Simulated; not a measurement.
# Charge state +1 of Rb_Zn in ZnS (F-43m)

How does the lattice of ZnS (F-43m) respond to Rb_Zn at charge +1, and which states lie at the filling edge? The model is a cell of 54 host atoms with 1 Zn taken out and 1 Rb put in.

Calculated with an electronic-structure code; plane-wave PAW DFT, r2SCAN; relaxation and single points of a defect supercell at fixed charge in a uniform background.

This is a report of a sequence of runs, with most program output left out.

### Step 1. The starting structure

The cell holds 54 atoms: 26 Zn, 27 S and 1 Rb. Cell: a = 11.435 Å, b = 11.435 Å, c = 11.435 Å, α = 60.0°, β = 60.0°, γ = 60.0°. It derives from ZnS (space group F-43m). Nearest the centre at fractional (0.667, 0.333, 0.667): Rb47 at 0.00 Å, S22 at 2.33 Å, S40 at 2.33 Å, S24 at 2.33 Å, S28 at 2.33 Å, Zn43 at 3.81 Å, Zn35 at 3.81 Å, Zn11 at 3.81 Å. The cell carries charge +1.

The host's dielectric constants go in as inputs: 6.09 for the electrons alone, 9.21 with the ions, computed on the host (DFPT, PBEsol, on the r2SCAN cell), and a cell off the functional's own equilibrium shifts the ionic part.

The cell's shortest repeat is 11.4 Å.

### Step 2. Relaxation, r2SCAN

Each atom starts 0.05 Å or so off its site in a random direction: a symmetric start keeps its symmetry, and would miss off-centre moves and Jahn–Teller distortions. Forces are taken at one point at (¼, ¼, ¼). The cell holds 1 electron fewer than the neutral one, with a uniform background that keeps it neutral on the whole.

The input, qp1.relax/input.yaml:

```yaml
crystal:
  lattice:
    - [0.0, 8.08548368, 8.08548368]
    - [8.08548368, 0.0, 8.08548368]
    - [8.08548368, 8.08548368, 0.0]
  atoms:
    - { symbol: Zn, position: [0.0, 0.0, 0.0] }
    - { symbol: S, position: [0.25, 0.25, 0.25] }
    - { symbol: Zn, position: [0.0, 0.0, 0.33333333] }
    - { symbol: S, position: [0.25, 0.25, 0.58333333] }
    - { symbol: Zn, position: [0.0, 0.0, 0.66666667] }
    - { symbol: S, position: [0.25, 0.25, 0.91666667] }
    - { symbol: Zn, position: [0.0, 0.33333333, 0.0] }
    - { symbol: S, position: [0.25, 0.58333333, 0.25] }
    - { symbol: Zn, position: [0.0, 0.33333333, 0.33333333] }
    - { symbol: S, position: [0.25, 0.58333333, 0.58333333] }
    - { symbol: Zn, position: [0.0, 0.33333333, 0.66666667] }
    - { symbol: S, position: [0.25, 0.58333333, 0.91666667] }
    - { symbol: Zn, position: [0.0, 0.66666667, 0.0] }
    - { symbol: S, position: [0.25, 0.91666667, 0.25] }
    - { symbol: Zn, position: [0.0, 0.66666667, 0.33333333] }
    - { symbol: S, position: [0.25, 0.91666667, 0.58333333] }
    - { symbol: Zn, position: [0.0, 0.66666667, 0.66666667] }
    - { symbol: S, position: [0.25, 0.91666667, 0.91666667] }
    - { symbol: Zn, position: [0.33333333, 0.0, 0.0] }
    - { symbol: S, position: [0.58333333, 0.25, 0.25] }
    - { symbol: Zn, position: [0.33333333, 0.0, 0.33333333] }
    - { symbol: S, position: [0.58333333, 0.25, 0.58333333] }
    - { symbol: Zn, position: [0.33333333, 0.0, 0.66666667] }
    - { symbol: S, position: [0.58333333, 0.25, 0.91666667] }
    - { symbol: Zn, position: [0.33333333, 0.33333333, 0.0] }
    - { symbol: S, position: [0.58333333, 0.58333333, 0.25] }
    - { symbol: Zn, position: [0.33333333, 0.33333333, 0.33333333] }
    - { symbol: S, position: [0.58333333, 0.58333333, 0.58333333] }
    - { symbol: Zn, position: [0.33333333, 0.33333333, 0.66666667] }
    - { symbol: S, position: [0.58333333, 0.58333333, 0.91666667] }
    - { symbol: Zn, position: [0.33333333, 0.66666667, 0.0] }
    - { symbol: S, position: [0.58333333, 0.91666667, 0.25] }
    - { symbol: Zn, position: [0.33333333, 0.66666667, 0.33333333] }
    - { symbol: S, position: [0.58333333, 0.91666667, 0.58333333] }
    - { symbol: Zn, position: [0.33333333, 0.66666667, 0.66666667] }
    - { symbol: S, position: [0.58333333, 0.91666667, 0.91666667] }
    - { symbol: Zn, position: [0.66666667, 0.0, 0.0] }
    - { symbol: S, position: [0.91666667, 0.25, 0.25] }
    - { symbol: Zn, position: [0.66666667, 0.0, 0.33333333] }
    - { symbol: S, position: [0.91666667, 0.25, 0.58333333] }
    - { symbol: Zn, position: [0.66666667, 0.0, 0.66666667] }
    - { symbol: S, position: [0.91666667, 0.25, 0.91666667] }
    - { symbol: Zn, position: [0.66666667, 0.33333333, 0.0] }
    - { symbol: S, position: [0.91666667, 0.58333333, 0.25] }
    - { symbol: Zn, position: [0.66666667, 0.33333333, 0.33333333] }
    - { symbol: S, position: [0.91666667, 0.58333333, 0.58333333] }
    - { symbol: Rb, position: [0.66666667, 0.33333333, 0.66666667] }
    - { symbol: S, position: [0.91666667, 0.58333333, 0.91666667] }
    - { symbol: Zn, position: [0.66666667, 0.66666667, 0.0] }
    - { symbol: S, position: [0.91666667, 0.91666667, 0.25] }
    - { symbol: Zn, position: [0.66666667, 0.66666667, 0.33333333] }
    - { symbol: S, position: [0.91666667, 0.91666667, 0.58333333] }
    - { symbol: Zn, position: [0.66666667, 0.66666667, 0.66666667] }
    - { symbol: S, position: [0.91666667, 0.91666667, 0.91666667] }
  host:
    repeats: [3, 3, 3]
    atoms:
      - { symbol: Zn, position: [0.0, 0.0, 0.0] }
      - { symbol: S, position: [0.75, 0.75, 0.75] }
total_charge: 1
basis:
  ecutwfc: 500
  xc_grid: 2
hamiltonian:
  xc: r2scan
  pseudopotentials: { kind: paw, paw: { folder: soft_1 } }
kpoints:
  mp_grid: { grid: [1, 1, 1], shift: [0.25, 0.25, 0.25] }
scf:
  occupations: { method: fixed }
  max_iter: 100
output:
  forces: true
  charged_corrections:
    epsilon: 6.09
    static_epsilon: 9.21
    defect_position: [0.666667, 0.333333, 0.666667]
relax:
  f_tol: 0.02
  max_steps: 80
  random_displacement: { amplitude: 0.05, seed: 7593 }
checkpoint:
  write: "../qp1.relax.run"
  compress: false
  write_wavefunctions: true
  write_every: 100000
```

On the command line:

```bash
dft run input.yaml --threads 4 --pin off --max-ram 15073MiB --backend cpu --events-out ev --progress --plain --runs-dir out
```

The job ended after 5.2 min (4 threads of Arm Neoverse V1, shared host; peak memory 2.6 GiB).

The run stopped without converging, so none of its numbers is a property of the system.

The program's message: “Error: did not converge after 100 iterations: dr2 = 2.94e-1 (threshold 1.00e-4), under the density mixer `msr1`, which `scf.mixing.algorithm: auto` chose by the deck's other keys (type `scf.mixing.alg …”

### Step 3. Relaxation

Random displacements of about 0.05 Å break the site symmetry at the start, so that the relaxation can reach a distorted minimum if there is one. Forces are taken at one point at (¼, ¼, ¼). The cell holds 1 electron fewer than the neutral one, with a uniform background that keeps it neutral on the whole.

The mend: a small smearing, so that levels that cross can share an electron.

qp1.relax_smeared/input.yaml, as its differences from qp1.relax/input.yaml of step 2:

```diff
@@ -75,3 +75,3 @@
 scf:
-  occupations: { method: fixed }
+  occupations: { method: fermi_dirac, width: 0.01 }
   max_iter: 100
@@ -88,3 +88,3 @@
 checkpoint:
-  write: "../qp1.relax.run"
+  write: "../qp1.relax_smeared.run"
   compress: false
```

It took 12 min on 4 threads; peak memory 2.9 GiB.

The steps of the relaxation:

```tsv
step	energy less that of the first step (eV)	largest force component (eV/Å)
1	0.0000	4.5959
2	-3.7565	2.6780
3	-5.7026	1.3378
4	-6.4723	0.2954
5	-6.5686	0.2379
6	-6.6095	0.2047
7	-6.6862	0.2110
8	-6.8004	0.2328
9	-6.9601	0.2547
10	-7.1849	0.3126
11	-7.3321	0.2963
12	-7.3907	0.2158
13	-7.4233	0.1453
14	-7.4471	0.1645
15	-7.4851	0.3701
16	-7.5808	0.3288
17	-7.5803	0.5733
18	-7.6734	0.1446
19	-7.6856	0.0886
20	-7.6900	0.0664
21	-7.6923	0.0188
22	-7.6923	0.0188
```

Relaxation step 17 was tried and not accepted.

The atoms that moved most (Å, from the sites as typed, ahead of the random displacement, the mean shift of all atoms taken out):

```tsv
atom	dx	dy	dz	length
S28	0.266	-0.812	0.826	1.189
Rb47	1.070	-0.088	0.120	1.081
S24	0.265	0.657	-0.647	0.959
S32	0.267	0.364	-0.350	0.572
Zn51	-0.566	-0.062	0.050	0.571
Zn37	-0.412	-0.090	0.091	0.432
Zn35	0.101	-0.295	0.024	0.313
Zn53	0.112	-0.031	0.287	0.309
```

The largest force component ends at 0.0188 eV/Å, within the tolerance of 0.02 eV/Å. The energy fell by 7.69 eV, counted from the randomly displaced start.

Neighbours of Rb47 at the end:

```tsv
atom	distance (Å)
S28	2.968
S40	3.005
S22	3.008
S24	3.024
S30	3.292
S12	3.306
Zn53	3.349
Zn35	3.378
Zn43	3.386
Zn25	3.405
```

Among the atoms that came to bonding distance: S28–S32 2.15 Å (from 3.81).

### Step 4. Single point on the relaxed structure

Defect states can disperse in a cell of this size, so the energy is taken again at a 2×2×2 shifted mesh, on the relaxed structure. This run also reports how far each state near the gap is spread.

The sampling is now a 2×2×2 shifted mesh.

The input, qp1.point/input.yaml:

```yaml
crystal:
  checkpoint: "../qp1.relax_smeared.run"
  host: checkpoint
total_charge: 1
basis:
  ecutwfc: 500
  xc_grid: 2
hamiltonian:
  xc: r2scan
  pseudopotentials: { kind: paw, paw: { folder: soft_1 } }
kpoints:
  mp_grid: { grid: [2, 2, 2], shift: [0.5, 0.5, 0.5] }
scf:
  occupations: { method: fermi_dirac, width: 0.01 }
  max_iter: 100
output:
  forces: true
  eigenvalues: true
  charged_corrections:
    epsilon: 6.09
    static_epsilon: 9.21
    defect_position: [0.666667, 0.333333, 0.666667]
  eigenstates: { localisation: true }
  populations: true
  band_densities: [{ bands: [v1, v1] }, { bands: [c1, c1] }]
  write_density: true
  write_potential: true
  volumetric_format: npy
  elf: true
checkpoint:
  read: "../qp1.relax_smeared.run"
  write: "../qp1.point.run"
  compress: false
  write_wavefunctions: false
  write_every: 100000
```

Run time: 3.5 min. Hardware: 4 threads; peak memory 7.1 GiB.

Under r2SCAN at a 2×2×2 shifted mesh the largest force component on this structure is 0.14 eV/Å, so it isn't at rest in these settings.

From eigenstates.tsv, first k-point; energies on the run's zero. The participation number counts the atoms that a state is spread over, of 54; bands count from 0.

```tsv
spin	band	energy (eV)	occupation	participation	largest share on	share
both	235	5.155	2.00	32.5	S24	0.09
both	236	5.230	2.00	33.7	S40	0.07
both	237	5.361	2.00	20.2	S24	0.15
both	238	5.481	2.00	10.1	S22	0.27
both	239	5.593	2.00	33.8	S38	0.05
both	240	5.720	2.00	18.7	S40	0.17
both	241	8.195	0.00	4.2	S32	0.35
both	242	8.805	0.00	50.1	Zn53	0.03
both	243	9.475	0.00	37.9	Zn51	0.07
both	244	9.564	0.00	40.2	Zn51	0.06
both	245	9.689	0.00	34.8	Zn25	0.08
```

Under r2SCAN at the first k-point of a 2×2×2 shifted mesh, the highest filled state is spread over 19 of 54 atoms, and the lowest empty one, 2.48 eV above it, is spread over 4 of 54 atoms.

Valence electrons by atom (Löwdin), nearest atoms first, with the excess over far atoms of the same element, which can also hold differences between inequivalent host sites (the log counts sites from 0):

```tsv
atom	distance from the centre (Å)	electrons	excess
Rb47	1.08	8.316	-
S22	2.25	7.130	0.056
S40	2.27	7.131	0.058
S24	3.26	7.136	0.063
S28	3.46	6.605	-0.468
Zn41	3.68	10.670	-0.001
Zn5	3.68	10.670	-0.002
Zn45	3.71	10.670	-0.001
```

Smooth density of the highest filled band in the ac plane at fractional y = 0.333, through the centre, with atoms of Zn within 0.45 Å of it.

Ten steps, logarithmic in the rise over the least value, from '0' (0.00 × 1e-2 Å⁻³) to '9' (7.73 × 1e-2 Å⁻³), each cell a mean:
```
64113332115520110000045212332113
12113443211321110001012112333210
00012232221000011111100011222221
10000111121000000111100000000122
10000001121000000000100000000111
10000011211100000000100010001101
42111112444431123321101233202445
96233223369963234554202466532479
97445434337974445777522578863347
43246644543334565688752468985454
53235653554223566568864247886466
54213443354312356645664224675366
53200222223210124443333101232245
22100000111100001222121000001222
51012100345300111114675200002567
96234431268741234333798421111479
86346653126641235554477413322226
32246653321111244555422213443321
11124532443101234334431112332232
10001223554210124433221000121122
10000012444210012333210000001122
00000001222200000122110000000100
20000001345300110013453100000122
64111111367620111012576311110136
```
Columns run along a (11.4 Å), rows up along c (11.4 Å). Atoms in or near the plane, at fractional coordinates: Zn at (0.00, 0.00), Zn at (0.99, 0.34), Zn at (0.00, 0.66), Zn at (0.33, 0.02), Zn at (0.33, 0.34), Zn at (0.34, 0.66), Zn at (0.67, 0.02), Zn at (0.67, 0.35).

Smooth density of the lowest empty band in the ac plane at fractional y = 0.333, through the centre, with atoms of Zn within 0.45 Å of it.

Values in units of 1e-2 Å⁻³, 13 rows by 16 columns, each cell a mean:
```
0.0 0.0 0.0 0.0 0.0 0.1 0.2 0.6 0.8 0.6 0.2 0.1 0.0 0.0 0.0 0.0
0.0 0.0 0.0 0.0 0.0 0.0 0.1 0.3 0.6 0.7 0.3 0.1 0.0 0.0 0.0 0.0
0.0 0.0 0.0 0.0 0.0 0.0 0.0 0.0 0.3 1.5 1.1 0.1 0.0 0.0 0.0 0.0
0.0 0.0 0.0 0.0 0.0 0.0 0.0 0.0 0.0 0.6 1.2 0.2 0.0 0.0 0.0 0.0
0.0 0.0 0.0 0.0 0.0 0.0 0.0 0.0 0.0 0.0 0.0 0.0 0.0 0.0 0.0 0.0
0.0 0.0 0.0 0.0 0.0 0.0 0.0 0.0 0.0 0.0 0.0 0.0 0.0 0.0 0.0 0.0
0.0 0.0 0.0 0.0 0.0 0.0 0.0 0.0 0.0 0.0 0.0 0.0 0.0 0.0 0.0 0.0
0.0 0.0 0.0 0.0 0.0 0.0 0.0 0.0 0.0 0.0 0.0 0.0 0.0 0.0 0.0 0.0
0.0 0.0 0.0 0.0 0.0 0.0 0.0 0.0 0.0 0.0 0.0 0.0 0.0 0.0 0.0 0.0
0.0 0.0 0.1 0.1 0.0 0.0 0.0 0.0 0.1 0.1 0.0 0.0 0.0 0.0 0.0 0.0
0.0 0.0 0.0 0.0 0.0 0.0 0.0 0.0 0.0 0.1 0.0 0.0 0.0 0.0 0.0 0.0
0.0 0.0 0.0 0.0 0.0 0.0 0.0 0.0 0.0 0.0 0.0 0.0 0.0 0.0 0.0 0.0
0.0 0.0 0.0 0.0 0.1 0.2 0.1 0.2 0.2 0.1 0.2 0.1 0.0 0.0 0.0 0.0
```
Columns run along a (11.4 Å), rows up along c (11.4 Å). Atoms in or near the plane, at fractional coordinates: Zn at (0.00, 0.00), Zn at (0.99, 0.34), Zn at (0.00, 0.66), Zn at (0.33, 0.02), Zn at (0.33, 0.34), Zn at (0.34, 0.66), Zn at (0.67, 0.02), Zn at (0.67, 0.35).

Electrostatic potential energy in the ac plane at fractional y = 0.333, through the centre, with atoms of Zn within 0.45 Å of it. With pseudopotentials it is smooth inside the atoms' cores, unlike the true potential.

Ten even steps from '_' (-57 eV) to '@' (11 eV), each cell a mean:
```
____==%%@@@@@@@@%%++::..--##@@@@@@@@@@%%++::..==##@@@@@@@@@@**::
++==**%%@@%%%%%%@@@@##****%%@@@@@@@@@@@@@@##**##%%@@@@%%%%%%@@##
@@%%@@@@@@@@%%##%%@@@@@@@@@@@@@@@@@@@@@@@@@@@@@@@@@@@@%%####%%@@
@@@@@@@@@@@@@@%%%%@@@@@@@@@@@@@@@@@@@@@@@@@@@@@@@@@@@@@@%%%%%%@@
@@@@@@@@@@@@@@@@@@@@@@@@@@@@@@@@@@%%%%##%%%%@@@@@@@@@@@@@@@@@@@@
@@@@@@@@@@@@@@@@%%%%%%@@@@@@@@@@@@%%##++==##%%@@@@@@@@@@@@%%%%%%
++%%@@@@@@@@@@@@**----++%%@@@@@@@@@@%%**++**%%@@@@@@@@@@@@**----
__--##@@@@@@@@@@##::____--##@@@@@@@@@@%%%%%%%%@@@@@@@@@@@@##::__
__..++%%@@@@%%@@%%++..__..++%%@@@@@@@@@@@@@@@@@@@@@@@@@@@@%%++..
====**%%@@%%####%%%%##====**%%@@%%####@@@@@@@@@@@@@@%%####%%%%##
@@%%@@@@@@%%****##%%@@@@%%@@@@@@%%****##@@@@@@@@@@@@@@##**##%%@@
@@@@@@@@@@@@%%####%%@@@@@@@@@@@@@@%%%%%%@@@@@@@@@@@@@@@@%%##%%@@
@@@@@@@@@@@@@@@@@@@@@@@@@@@@@@@@@@@@@@@@@@@@@@@@@@@@@@@@@@@@@@@@
%%@@@@@@@@@@@@@@######@@@@@@@@@@@@@@%%##**##@@@@@@@@@@@@@@%%####
--##@@@@@@@@@@%%++::::==%%@@@@@@@@@@%%==..::++%%@@@@@@@@@@**::..
__--##@@@@@@@@@@**..____--%%@@@@@@@@%%++______==%%@@@@@@@@##::__
__::++%%@@%%%%@@%%++..__::**@@@@%%%%@@%%++....--##@@@@@@@@%%**::
****##@@@@%%**##%%%%##++**##@@@@##**##%%%%##****%%@@@@%%##%%@@%%
@@@@@@@@@@%%##**##@@@@@@@@@@@@@@%%##**##@@@@@@@@@@@@@@%%**##%%@@
@@@@@@@@@@@@@@%%%%@@@@@@@@@@@@@@@@@@%%%%@@@@@@@@@@@@@@@@%%%%%%@@
@@@@@@@@@@@@@@@@@@@@@@@@@@@@@@@@@@@@@@@@@@@@@@@@@@@@@@@@@@@@@@@@
@@@@@@@@@@@@@@%%######@@@@@@@@@@@@@@%%##**##@@@@@@@@@@@@@@%%%%%%
==##@@@@@@@@@@%%==::::++%%@@@@@@@@@@%%==..::++%%@@@@@@@@@@##==::
__::##@@@@@@@@%%++..____++%%@@@@@@@@%%++..____++%%@@@@@@@@##--__
```
Columns run along a (11.4 Å; values clipped at the 3rd and 97th percentile), rows up along c (11.4 Å). Atoms in or near the plane, at fractional coordinates: Zn at (0.00, 0.00), Zn at (0.99, 0.34), Zn at (0.00, 0.66), Zn at (0.33, 0.02), Zn at (0.33, 0.34), Zn at (0.34, 0.66), Zn at (0.67, 0.02), Zn at (0.67, 0.35).

From the caveats of place-levels on the r2SCAN run of this state at a 2×2×2 shifted mesh, each cut to its opening words:

- charge +1: it parts from the run at its places by a charge that spreads by about 1.8 Å along one vector (1.6 Å or more is wide), by the spins about the atoms, where the [...]
- charge +1: its alignment with the host at atomic sites is doubtful: the mean over the far sites moves by -0.1121 eV from their farther parts to their nearer, more than [...]

### Step 5. Results

* charge: +1
* total moment: none, the run has no spin polarisation
* energy gained in the first finished relaxation of this state as set up: 7.69 eV, from the randomly displaced start
* largest displacement from the ideal sites: 1.19 Å
* neighbours of Rb47: S 2.97, S 3.01, S 3.01, S 3.02, S 3.29, S 3.31, Zn 3.35 Å
* move of Rb47 off its site: 1.08 Å
* highest filled state at the first k-point: spread over 19 of 54 atoms
* lowest empty state at the first k-point: 2.48 eV above it, spread over 4 of 54 atoms

**Reading.** At charge +1 the cell relaxes by 7.69 eV from its start (a figure that depends in part on that start) in its first finished relaxation; after the last one (r2SCAN) atoms stand up to 1.19 Å from the ideal sites; at the first k-point the highest filled state is spread over 19 of 54 atoms and the lowest empty one lies 2.48 eV above it. place-levels (r2SCAN) holds charge +1 at 0 μB (lowest) and 2 μB (0.76 eV over the lowest), and puts (+1/0) at 0.78 eV (no change of the lowest state) above the valence top, with a gap of 2.70 eV. The energy fell by 7.692 eV from the randomly displaced start; against the sites as typed, S28 ends farthest off, by 1.19 Å, once the mean shift is taken out. Rb47 ends 1.08 Å from where it was put, so the defect's name tells the start alone. Against a neutral run at the same places, place-levels reads the difference in charge as wide (1.83 Å where it is widest against the cell, wide from 1.62 Å); the carrier so read can be that of either run. Fixed occupations did not converge here, and a width of 0.01 eV did. What this leaves open: r2SCAN makes the gap too small and tends to spread out bound carriers; force components of up to 0.14 eV/Å remain in a run at the final settings.

[Logs are printed without paths, hosts, clocks, repeated set-up lines and the standing remarks that a program may print on its own settings, such as how far it seeks lower states.]

[Hosts, paths, dates, database ids (printed as entryN), source tags and the programs' standing remarks are cut or masked in the printed files.]

[A defect's name tells the site on which it was built; relaxed atoms can leave that site.]

[For some hosts the program warned that the k-mesh of the response run may be too coarse for force constants and the static dielectric constant; such warnings are not shown here.]
